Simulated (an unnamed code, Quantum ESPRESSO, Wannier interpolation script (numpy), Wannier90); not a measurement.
# GaFe3: anomalous Hall and Nernst conductivities from Wannier functions, part 3 of 3

How large a transverse current does the Berry curvature of GaFe3 drive, and how does it follow the filling?

Quantum ESPRESSO and Wannier90; PBE, plane waves, spinors with spin–orbit coupling; Wannier interpolation.

So far. Step 2 (The state with spin–orbit coupling): The run ends ferromagnetic, in the typed pattern.

### Step 9. Berry-phase sums

Level of this step: Wannier interpolation of PBE plane-wave DFT on spinors with spin-orbit coupling, PseudoDojo norm-conserving fully relativistic potentials; rigid bands, intrinsic parts; majority spin along the axis (Wannier interpolation script (numpy)).

The Berry curvature peaks sharply where spin–orbit coupling splits states near the Fermi energy, so the sum is repeated on finer meshes, and a temperature smooths the occupation step.

A script takes Wannier90's subspace and gauge as they are, with no iterations of its own, and reads the exact spin matrices. Pairs of states closer than 0.02 eV are damped in the spin and orbital sums (the key broadening serves the optics alone). Meshes are rounded to multiples of the Wannier mesh, and the results are averaged over the point group, which imposes its zeros and equalities. Vectors are given as (σ_yz, σ_zx, σ_xy). The axis is that of the majority spin, which the programs print as a positive magnetization (up less down electrons); the magnetic moment of electrons points against their spin, so papers that count along it give the other sign.

File berry.in:

```
seed = w
model = wannier90
reduce_mesh = true
fermi_energy = 17.68163
temperature = 300
threads = 16
electrons = 27
moments = -0.000 -0.000 -0.079  -0.000 -0.000 2.481  0.000 -0.000 2.199  0.000 -0.000 2.199
meshes = 28 28 28  64 64 64  96 96 96
outer_window = 7.12 61.48
frozen_window = 7.12 20.68
broadening = 0.05
plane = -0.0 -0.5 -0.5  0 1 0  0 0 1
plane_points = 61
node_window = 0.2
node_mesh = 10
```

Command:

```
> python berry.py berry.in
```

Log:

```text
Wannier interpolation of Berry-phase quantities

 bands 126, functions 62, k-points 64 (4 4 4), neighbours 8
 states in the outer window: 110 to 125; frozen: 32 to 38
 subspace: Omega_I = 38.5758 A^2 [...]; least singular value of the projections 2.68e-01; [...]; share on the trial orbitals 0.9781
 total spread 69.5923 A^2
   n      centre (A)                     spread (A^2)
   1    0.0000    0.0000    0.0000     1.2939
   2    0.0000    0.0000    0.0000     1.2781
   3    0.0000    0.0000    0.0000     1.3419
   4    0.0000    0.0000    0.0000     1.3239
   5    0.0000    0.0000    0.0000     1.3419
   6    0.0000    0.0000    0.0000     1.3239
[...]
sums are averaged over 16 operations of the point group (8 with time reversal)
 Fermi level of the model for 27 electrons at 300 K: 17.6466 eV (-35 meV from the typed one)
 model ready after 29 s

 anomalous Hall conductivity at the Fermi level (S/cm)
   mesh            T = 0: yz          zx          xy    |  T: yz          zx          xy       seconds   points summed
   28   28   28          0.0         0.0     -1324.7  |         0.0         0.0     -1143.6      35.4     21952
   64   64   64          0.0         0.0     -1390.6  |         0.0         0.0     -1125.0      35.7     22336
   96   96   96          0.0         0.0     -1426.0  |         0.0         0.0     -1184.4     104.9     68032
 mesh 28 28 28: spin Hall z:xy x:yz y:zx    -422.3     -22.4      36.6; orbital    1768.5    1759.6    1696.1; Nernst   0.000   0.000   1.154
 mesh 64 64 64: spin Hall z:xy x:yz y:zx    -423.3     -28.2      30.4; orbital    1766.3    1757.6    1695.2; Nernst   0.000   0.000   1.511
 mesh 96 96 96: spin Hall z:xy x:yz y:zx    -422.1     -23.0      25.0; orbital    1764.7    1755.9    1692.6; Nernst   0.000   0.000   0.816
 largest part removed by the averaging on the shifted mesh 28 28 28 (noise of model and mesh): ahc 17, shc 23, ohc 10

 at the Fermi level, T = 300 K: states below 27.000, density of states 4.568 /eV a cell
 anomalous Nernst conductivity yz zx xy (A/(m K)):     0.000     0.000     0.816
 plasma energies xx yy zz (eV):    4.888    4.888    4.872
 spin moment of the model (muB):    0.000    0.000    6.648
 orbital moment about the atoms (muB):   0.0000   0.0000   0.2578
 spin Hall conductivity ((hbar/e) S/cm); rows current, columns field
   x         0.0        0.0        0.0
             0.0        0.0      -23.0
             0.0      -25.0        0.0
   y         0.0        0.0       23.0
             0.0        0.0        0.0
            25.0        0.0        0.0
   z         0.0     -422.1        0.0
           422.1        0.0        0.0
             0.0        0.0        0.0
 orbital (atom-centred) Hall conductivity ((hbar/e) S/cm); rows current, columns field
   x         0.0        0.0        0.0
             0.0        0.0     1755.9
             0.0    -1692.6        0.0
   y         0.0        0.0    -1755.9
             0.0        0.0        0.0
          1692.6        0.0        0.0
   z         0.0     1764.7        0.0
         -1764.7        0.0        0.0
             0.0        0.0        0.0
[...]
curvature map on 61 x 61 points: largest |Omega| x y z (A^2)      255.3      285.2      288.6

 touching points of neighbouring bands within 0.2 eV: 40 found (47 s; the search isn't exhaustive)
    k (fractional)              lower band  E-EF (eV)  Chern number
   0.3034   0.3094  -0.3871       27      -0.117 line or unresolved
   0.3177   0.0112   0.3290       26       0.100 line or unresolved
   0.0112   0.3178   0.3290       26       0.100 line or unresolved
   0.4123   0.4123   0.0000       27      -0.007 line or unresolved
   0.0021   0.4130   0.4151       29      -0.007 line or unresolved
   0.4130   0.0021   0.4151       29      -0.007 line or unresolved
   0.1232   0.4046  -0.4723       26      -0.164 line or unresolved
   0.4046   0.1232  -0.4723       26      -0.164 line or unresolved
   0.0490   0.4821  -0.4688       29      -0.056 line or unresolved
   0.4821   0.0490  -0.4688       29      -0.056 line or unresolved
  -0.3756   0.1419  -0.4024       28      -0.160 line or unresolved
   0.1419  -0.3756  -0.4024       28      -0.160 line or unresolved
   0.4375  -0.1572   0.0000       27      -0.037 line or unresolved
  -0.1572   0.4375   0.0000       27      -0.037 line or unresolved
   0.4310   0.4310   0.0335       29      -0.008 line or unresolved
  -0.0657   0.4001   0.3344       26      -0.077 line or unresolved
   0.4001  -0.0657   0.3344       26      -0.077 line or unresolved
  -0.2368  -0.4405   0.0000       27      -0.015 line or unresolved
  -0.4405  -0.2368   0.0000       27      -0.015 line or unresolved
  -0.0860   0.4030   0.3542       29      -0.040 line or unresolved
   0.4030  -0.0860   0.3542       29      -0.040 line or unresolved
  -0.3996   0.1002  -0.2994       29       0.099 line or unresolved
   0.1002  -0.3996  -0.2994       29       0.099 line or unresolved
   0.4402   0.0860   0.4890       29      -0.040 line or unresolved
   0.0860   0.4402   0.4890       29      -0.040 line or unresolved
  -0.2878  -0.2878   0.4114       26      -0.135 line or unresolved
   0.4345   0.0226   0.4149       29      -0.011 line or unresolved
   0.0226   0.4345   0.4149       29      -0.011 line or unresolved
   0.3461   0.4427  -0.0966       29      -0.092 line or unresolved
   0.4427   0.3461  -0.0966       29      -0.092 line or unresolved
   0.3106   0.3023  -0.3871       27      -0.117 line or unresolved
   0.4303  -0.1052   0.3250       27      -0.165 line or unresolved
  -0.1052   0.4303   0.3250       27      -0.165 line or unresolved
   0.2368   0.2368  -0.2037       27      -0.015 line or unresolved
   0.0201  -0.3916  -0.4153       29      -0.012 line or unresolved
  -0.3916   0.0201  -0.4153       29      -0.012 line or unresolved
  -0.1572  -0.1572   0.4053       27      -0.037 line or unresolved
  -0.4375   0.1572   0.0000       27      -0.037 line or unresolved
   0.1572  -0.4375   0.0000       27      -0.037 line or unresolved
   0.4375   0.4375  -0.4053       27      -0.037 line or unresolved

 done after 287 s
```

Run time: 4.8 min. Hardware: 16 threads of Arm Neoverse N1, shared host; peak memory 0.99 GiB.

Counting electrons on the dense mesh moves the Fermi energy by -35 meV from the typed one; the mesh and smearing of the self-consistent run and the miss of the model all enter. All sums of the script use the moved value.

The model follows the run's bands within 1.5 eV of the Fermi energy to 11 meV r.m.s. and 147 meV at worst, inside the 50 and 400 meV that were set as limits.

On the meshes from coarse to fine the Hall conductivity along the spin axis at 300 K reads -1144, -1125 and -1184 S/cm. The last step changes it by about 5 %.

On the meshes from coarse to fine the spin Hall component z:xy at 300 K reads -422, -423 and -422 (hbar/e) S/cm. The last step changes it by under 1 %, so at the Fermi energy the sum has settled for this model.

T = 300 K, mesh [96, 96, 96]. Anomalous Hall conductivity, xy against shift of the Fermi energy, zero at the neutral filling:

```csv
shift of the Fermi energy (eV),"anomalous Hall conductivity, xy (S/cm)"
-1.50,-392
-1.40,-85.1
-1.30,-235
-1.20,-285
-1.10,-193
-1.00,-128
-0.90,-310
-0.80,-724
-0.65,-1568
-0.55,-686
-0.45,-603
-0.35,-819
-0.25,-514
-0.15,-232
-0.05,-959
0.00,-1184
0.05,-1082
0.15,-558
0.25,-384
0.35,-398
0.45,-194
0.55,-55.8
0.65,-40.1
0.80,-45.6
0.90,-29.3
1.00,-56.3
1.10,-82.8
1.20,-8.3
1.30,311
1.40,639
1.50,919
```

T = 300 K, mesh [96, 96, 96]. Table of spin Hall conductivity, z:xy by shift of the Fermi energy, zero at the neutral filling:

shift of the Fermi energy (eV), spin Hall conductivity, z:xy ((hbar/e) S/cm) and a bar from the least value:
```
    -1.50        -40 ############
    -1.35       -219 ######
    -1.20        -35 ############
    -1.05         16 #############
    -0.95        199 ###################
    -0.80        140 #################
    -0.65        559 ##############################
    -0.50         62 ###############
    -0.35       -213 ######
    -0.20       -158 ########
    -0.05       -325 ###
     0.00       -422 
     0.05       -381 #
     0.20        -72 ###########
     0.35        -52 ###########
     0.50          5 #############
     0.65         68 ###############
     0.80         68 ###############
     0.95         35 ##############
     1.05         19 #############
     1.20        -65 ###########
     1.35       -206 #######
     1.50         94 ################
```

The orbital current is built from atom-centred L of all projected shells; its size, and at times its sign, hang on that choice and on the model.

T = 300 K, mesh [96, 96, 96]. The orbital Hall conductivity, z:xy by shift of the Fermi energy, zero at the neutral filling:

shift of the Fermi energy (eV), orbital Hall conductivity, z:xy ((hbar/e) S/cm) and a bar from the least value:
```
    -1.50       3245 #######################
    -1.40       3089 #####################
    -1.30       3080 #####################
    -1.20       3670 ############################
    -1.10       3871 ##############################
    -1.00       3562 ##########################
    -0.90       2894 ###################
    -0.80       2560 ###############
    -0.65       2066 ##########
    -0.55       1572 ####
    -0.45       1474 ###
    -0.35       1493 ###
    -0.25       1613 ####
    -0.15       1718 ######
    -0.05       1734 ######
     0.00       1765 ######
     0.05       1754 ######
     0.15       1719 ######
     0.25       1695 #####
     0.35       1709 #####
     0.45       1687 #####
     0.55       1627 #####
     0.65       1579 ####
     0.80       1554 ####
     0.90       1549 ####
     1.00       1559 ####
     1.10       1568 ####
     1.20       1521 ###
     1.30       1434 ##
     1.40       1417 ##
     1.50       1229
```

Sign(Ω) log10(1 + |Ω|/Å²), Ω along z of the filled states over k along [0.0, 1.0, 0.0] and k along [0.0, 0.0, 1.0].

Ten even steps from '_' (-0.40) to '@' (1.94), each cell a mean:
```
........::..::::::--==**%%**====**####--::::::::............
......::::::::::--==**%%%%##====++**%%@@====--::::..::......
....::--::::::::--==++++++==::::::::------==++====::__::::..
..::::::::::::::::------....::::::::::::::::::::::::==......
::::::::::::::::----::::::::::::::::::::::::::::::::==::::::
::::::::::::::--::::::............::::::::::::::::::++++::::
::------------::::::................::::::::::::::::::##::::
--++++==----::::......................::::::::::::::::@@==--
**##%%++==::::..........................::::::::::::::%%%%**
##@@##++__::..................................::::::::==****
==++==::..::....................................::::::--++==
==++--::::::....................................::..::==++==
****==::::::::..................................::__++##@@##
**%%%%::::::::::::::..........................::::==++%%##**
--==@@::::::::::::::::......................::::----==++++--
::::##::::::::::::::::::................::::::------------::
::::++++::::::::::::::::::............::::::--::::::::::::::
::::::==::::::::::::::::::::::::::::::::----::::::::::::::::
......==::::::::::::::::::::::::....------::::::::::::::::..
..::::__::====++==------::::::::==++++++==--::::::::--::....
......::..::::--====@@%%**++====##%%%%**==--::::::::::......
............::::::::--####**====**%%**==--::::::..::........
```
Columns: k along [0.0, 1.0, 0.0] from -0.5 to 0.5; rows upwards: k along [0.0, 0.0, 1.0] from -0.5 to 0.5.

Touching points found near the Fermi energy:

```csv
k1,k2,k3,lower band of the model,E - EF (eV),Chern number (0: line or unresolved)
0.3034,0.3094,-0.3871,27,-0.117,0
0.3177,0.0112,0.329,26,0.1,0
0.0112,0.3178,0.329,26,0.1,0
0.4123,0.4123,0,27,-0.007,0
0.0021,0.413,0.4151,29,-0.007,0
0.413,0.0021,0.4151,29,-0.007,0
0.1232,0.4046,-0.4723,26,-0.164,0
0.4046,0.1232,-0.4723,26,-0.164,0
0.049,0.4821,-0.4688,29,-0.056,0
0.4821,0.049,-0.4688,29,-0.056,0
-0.3756,0.1419,-0.4024,28,-0.16,0
0.1419,-0.3756,-0.4024,28,-0.16,0
0.4375,-0.1572,0,27,-0.037,0
-0.1572,0.4375,0,27,-0.037,0
0.431,0.431,0.0335,29,-0.008,0
-0.0657,0.4001,0.3344,26,-0.077,0
0.4001,-0.0657,0.3344,26,-0.077,0
-0.2368,-0.4405,0,27,-0.015,0
-0.4405,-0.2368,0,27,-0.015,0
-0.086,0.403,0.3542,29,-0.04,0
0.403,-0.086,0.3542,29,-0.04,0
-0.3996,0.1002,-0.2994,29,0.099,0
0.1002,-0.3996,-0.2994,29,0.099,0
0.4402,0.086,0.489,29,-0.04,0
0.086,0.4402,0.489,29,-0.04,0
-0.2878,-0.2878,0.4114,26,-0.135,0
0.4345,0.0226,0.4149,29,-0.011,0
0.0226,0.4345,0.4149,29,-0.011,0
0.3461,0.4427,-0.0966,29,-0.092,0
0.4427,0.3461,-0.0966,29,-0.092,0
0.3106,0.3023,-0.3871,27,-0.117,0
0.4303,-0.1052,0.325,27,-0.165,0
-0.1052,0.4303,0.325,27,-0.165,0
0.2368,0.2368,-0.2037,27,-0.015,0
0.0201,-0.3916,-0.4153,29,-0.012,0
-0.3916,0.0201,-0.4153,29,-0.012,0
-0.1572,-0.1572,0.4053,27,-0.037,0
-0.4375,0.1572,0,27,-0.037,0
0.1572,-0.4375,0,27,-0.037,0
0.4375,0.4375,-0.4053,27,-0.037,0
```

### Step 10. Spin Hall conductivity by postw90

postw90 gives one component by its own formula, as a check of size and sign.

File w.win:

```
(the same file with)
berry = true
berry_task = shc
shc_method = qiao
berry_kmesh = 28 28 28
shc_alpha = 1
shc_beta = 2
shc_gamma = 3
kubo_adpt_smr = false
kubo_smr_fixed_en_width = 0.05
fermi_energy_min = 16.6816
fermi_energy_max = 18.6816
fermi_energy_step = 0.1
```

Command:

```
> OMP_NUM_THREADS=1 mpirun -n 16 postw90.x w > shc.out
```

Log:

```text
[excerpt: banners, tables of k-points and intermediate centres left out]
                                    SYSTEM
                                    ------
                              Lattice Vectors (Ang)
                    a_1     0.000000   2.891594   2.891594
                    a_2     2.891594   0.000000   2.891594
                    a_3     2.891594   2.891594   0.000000
                   Unit Cell Volume:      48.35506  (Ang^3)
                        Reciprocal-Space Vectors (Ang^-1)
                    b_1    -1.086457   1.086457   1.086457
                    b_2     1.086457  -1.086457   1.086457
                    b_3     1.086457   1.086457  -1.086457
 *----------------------------------------------------------------------------*
 |   Site       Fractional Coordinate          Cartesian Coordinate (Ang)     |
 +----------------------------------------------------------------------------+
 | ga   1   0.00000   0.00000   0.00000   |    0.00000   0.00000   0.00000    |
 | fe   1   0.50000   0.50000   0.50000   |    2.89159   2.89159   2.89159    |
 | fe   2   0.75000   0.75000   0.75000   |    4.33739   4.33739   4.33739    |
 | fe   3   0.25000   0.25000   0.25000   |    1.44580   1.44580   1.44580    |
 *----------------------------------------------------------------------------*
 *-------------------------------- POSTW90 -----------------------------------*
 |  Number of Wannier Functions               :                62             |
 |  Number of electrons per state             :                 1             |
 |  Scissor shift applied to conduction bands :             0.000             |
 |  Number of valence bands                   :       not defined             |
 |  Fermi energy     :      21 steps from   16.682 to   18.682 eV             |
[... cut ...]
 | Completeness relation is fully satisfied [Eq. (B1), PRB 56, 12847 (1997)]  |
 +----------------------------------------------------------------------------+
 |                  b_k Vectors (Ang^-1) and Weights (Ang^2)                  |
 |                  ----------------------------------------                  |
 |            No.         b_k(x)      b_k(y)      b_k(z)        w_b           |
 |            ---        --------------------------------     --------        |
 +----------------------------------------------------------------------------+
 |                           b_k Directions (Ang^-1)                          |
 |                           -----------------------                          |
 |            No.           x           y           z                         |
 |            ---        --------------------------------                     |
 +----------------------------------------------------------------------------+
 Reading restart information from file w.chk :
 written on   at 21:59:49 ... done
 Reading overlaps from w.mmn in get_AA_R
 Computed and read Wannier centres different. This can happen for guiding_centres=T
 Reading spin matrices from w.spn in get_SS_R : Created
 Reading spin matrices from w.spn in get_SHC_R : Created
 Reading overlaps from w.mmn in get_SHC_R
 Properties calculated in module  b e r r y
   * Spin Hall Conductivity
     Qiao's SHC (Phys.Rev.B 98.214402)
     Fermi energy scan
 Calculation started
   k-points       wall      diff
 Interpolation grid: 28 28 28
 Using fixed smearing
       fixed smearing width    0.050 eV
 Output data files related to Spin Hall conductivity:
   * w-shc-fermiscan.dat
 All done: postw90 exiting
```

T = 0 K, mesh [28, 28, 28]. Spin Hall conductivity, z:xy against shift of the Fermi energy, zero at the Fermi energy typed for the model:

```csv
shift of the Fermi energy (eV),"spin Hall conductivity, z:xy ((hbar/e) S/cm)"
-1.000,112
-0.900,149
-0.800,42.1
-0.700,561
-0.600,190
-0.500,-18.9
-0.400,-190
-0.300,-81.9
-0.200,-116
-0.100,-204
0.000,-408
0.100,-123
0.200,-50.7
0.300,-44.3
0.400,-37.2
0.500,50.3
0.600,47.7
0.700,36
0.800,35.6
0.900,28.5
1.000,8.3
```

The scan is centred on the Fermi energy typed for the model. At zero temperature and on this coarse mesh it is a rough check: at zero shift it gives -408, and the dense sum at 300 K gave -422 for this component, at a Fermi energy moved by -35 meV. The two also damp close pairs of states differently (0.05 and 0.02 eV), which matters where spin–orbit splittings are that small.

### Step 11. A check by hand

The volume an atom is 12.09 Å³, and its cube root, d = 2.30 Å, serves as a length scale. One conductance quantum over that length gives (e²/h)/d = 3.874×10⁻⁵ S / 2.30×10⁻⁸ cm = 1684 S/cm. The computed -1184 S/cm is -0.70 of that. For a sample with a resistivity of 50 μΩ cm (σ = 2×10⁴ S/cm, a value assumed for the example) the Hall angle would be -1184/20000 = -5.9 %.

### Step 12. Outcome

```json
{
  "state": "ferromagnetic",
  "anomalous Hall conductivity at 300 K (yz, zx, xy)": "0, 0, -1184 S/cm",
  "anomalous Nernst conductivity at 300 K": "0, 0, 0.82 A/(m K), in doubt",
  "spin Hall conductivity z:xy (spin:current,field) at 300 K": "-422 (hbar/e) S/cm",
  "Wannier functions": "62, miss along the path 11 meV r.m.s. near the Fermi energy"
}
```

In words: At 300 K the intrinsic Hall conductivity along the spin axis is -1184 S/cm. The spin Hall conductivity z:xy is -422 (hbar/e) S/cm, a sizeable value. In doubt: the Nernst value (not converged in the mesh). A shift of the Fermi energy by ±0.1 eV moves the largest component between -1184 and -556 S/cm, so doping, disorder or another functional can change it much. The curvature is concentrated in small spots (up to 289 Å² on the map), which is why the sums need dense meshes. In the results only the spin Hall component with the spin along the moments is given; where spin–orbit splittings are small, it also hangs on the damping of close pairs (0.02 eV here). Only the intrinsic part is computed; wherever there are carriers, scattering adds side-jump and skew parts of either sign. The typed magnetic state was kept.

Computed beside measured (sizes) at 200 K:

```csv
run,computed (A/(m K)),measured,ratio
PBE,0.346,5.2,0.07
```

Verdict: The last run gives 0.07 of the measured value, a clear miss. The computed Nernst values are in doubt, as told above, and sizes hide their signs. Measured values hold side-jump and skew-scattering parts, disorder and temperature, and differ between samples; the intrinsic part is sensitive to where the functional puts states near the Fermi energy.

[Logs and program files are shortened in this print: banners, set-up blocks, solver, clock and traceback lines can be left out without a mark of their own.]

[Logs are printed without paths, hosts, clocks, repeated set-up lines and the standing remarks that a program may print on its own settings, such as how far it seeks lower states.]

[Hosts, paths, dates, database ids (printed as entryN), source tags and the programs' standing remarks are cut or masked in the printed files.]

[Where a cell is said to come from a database of computed structures, the database is the Materials Project.]

[Lattice constants of own cells that a recipe calls measured were typed without a cited source.]

[This study's Quantum ESPRESSO runs used version 7.5.]
